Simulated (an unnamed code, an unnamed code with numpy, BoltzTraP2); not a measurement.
# Calculated records

```cif
data_hbr
_symmetry_space_group_name_H-M 'Cmc2_1'
_symmetry_Int_Tables_number 36
_cell_length_a 5.9644
_cell_length_b 4.9811
_cell_length_c 5.0399
_cell_angle_alpha 90.000
_cell_angle_beta 90.000
_cell_angle_gamma 90.000
_cell_volume 149.73
loop_
_atom_site_label
_atom_site_type_symbol
_atom_site_symmetry_multiplicity
_atom_site_Wyckoff_symbol
_atom_site_fract_x
_atom_site_fract_y
_atom_site_fract_z
_atom_site_occupancy
H1 H 4 a 0.50000 0.53314 0.19664 1
Br1 Br 4 a 0.50000 0.74889 0.98236 1
_calc_subject 'HBr: polar coupling, polarons and model mobilities'
_calc_method 'DFT LDA, scalar-relativistic, plane waves, PAW'
_calc_program 'unnamed code and the unnamed code with numpy post-processing'
_calc_settings_of_one_run 'cutoff 420 eV, 6×6×6 k-mesh, fixed occupations'
_calc_cost '3 runs, 56 s in all on 2 threads of Intel Xeon 6975P-C (Granite Rapids), shared host (the runs of this entry)'
_calc_notes 'The continuum model cannot tell whether a carrier traps itself on a few atoms, as holes do in many halides and oxides. Two models stand side by side: the polaron model dresses the carrier and counts polar modes alone, while the relaxation-time model keeps the bare mass and adds acoustic and impurity scattering, so their mobilities need not agree. Hellwarth’s formula also reads low where kT is well under the phonon energy, by about 3kT/2ħω. These are closed-form models on parabolic, isotropic bands, good for trends. They leave out intervalley, optical deformation and piezoelectric scattering, so where polar coupling is weak the mobilities can be several times too high, for holes up to ten times. The order of the valleys is fragile: by their volume potentials in LDA the Γ valley drops below the Y valley at a volume change of about +1.5 %, while the starting entry lies at +24.8 %, beyond that point. Semilocal functionals usually give gaps that are too small, and light masses that are too light along with them. Spin–orbit coupling is left out, which can shift and split bands of the heavier elements.'
_calc_electron_polaron 'α = 1.36, binding 191 meV, Hellwarth mobility (polar modes) 194 cm²/Vs at 300 K'
_calc_hole_polaron 'α = 1.87, binding 265 meV, Hellwarth mobility (polar modes) 83.4 cm²/Vs at 300 K'
_calc_electron_mobility_model_300_k_1e17_cm_minus3 '151 cm²/Vs'
_calc_hole_mobility_model_300_k_1e17_cm_minus3 '106 cm²/Vs'
_calc_froehlich_estimate_of_the_gap_shift '-444 meV, zero-point, weak-coupling estimate'
```

```cif
data_kf
_symmetry_space_group_name_H-M 'Fm-3m'
_symmetry_Int_Tables_number 225
_cell_length_a 5.4208
_cell_length_b 5.4208
_cell_length_c 5.4208
_cell_angle_alpha 90.000
_cell_angle_beta 90.000
_cell_angle_gamma 90.000
_cell_volume 159.29
loop_
_atom_site_label
_atom_site_type_symbol
_atom_site_symmetry_multiplicity
_atom_site_Wyckoff_symbol
_atom_site_fract_x
_atom_site_fract_y
_atom_site_fract_z
_atom_site_occupancy
K1 K 4 a 0.00000 0.00000 0.00000 1
F1 F 4 b 0.50000 0.00000 0.00000 1
_calc_subject 'What limits the mobility in KF (Carobbiite)'
_calc_method 'DFT PBE, scalar-relativistic, plane waves, PAW'
_calc_program 'unnamed code and the unnamed code with numpy post-processing'
_calc_settings_of_one_run 'cutoff 420 eV, 8×8×8 k-mesh, fixed occupations'
_calc_cost '3 runs, 7.8 s in all on 2 threads of Intel Xeon 6975P-C (Granite Rapids), shared host (the runs of this entry)'
_calc_notes 'The continuum model cannot tell whether a carrier traps itself on a few atoms, as holes do in many halides and oxides. These are closed-form models on parabolic, isotropic bands, good for trends. They leave out intervalley, optical deformation and piezoelectric scattering, so where polar coupling is weak the mobilities can be several times too high, for holes up to ten times. Semilocal functionals usually give gaps that are too small, and light masses that are too light along with them. Without spin–orbit coupling the valence top is threefold; the coupling would split off one band and change the heavy-hole masses.'
_calc_electron_polaron 'α = 5.07, binding 207 meV, Hellwarth mobility (polar modes) 3.85 cm²/Vs at 300 K'
_calc_hole_polaron 'α = 20.8, binding 1830 meV, Hellwarth mobility (polar modes) 0.107 cm²/Vs at 300 K'
```

[Launcher and loader lines and one remark on files are left out of these logs.]

[Logs are printed without paths, hosts, clocks, repeated set-up lines and the standing remarks that a program may print on its own settings, such as how far it seeks lower states.]

[Hosts, paths, dates, database ids (printed as entryN), source tags and the programs' standing remarks are cut or masked in the printed files.]
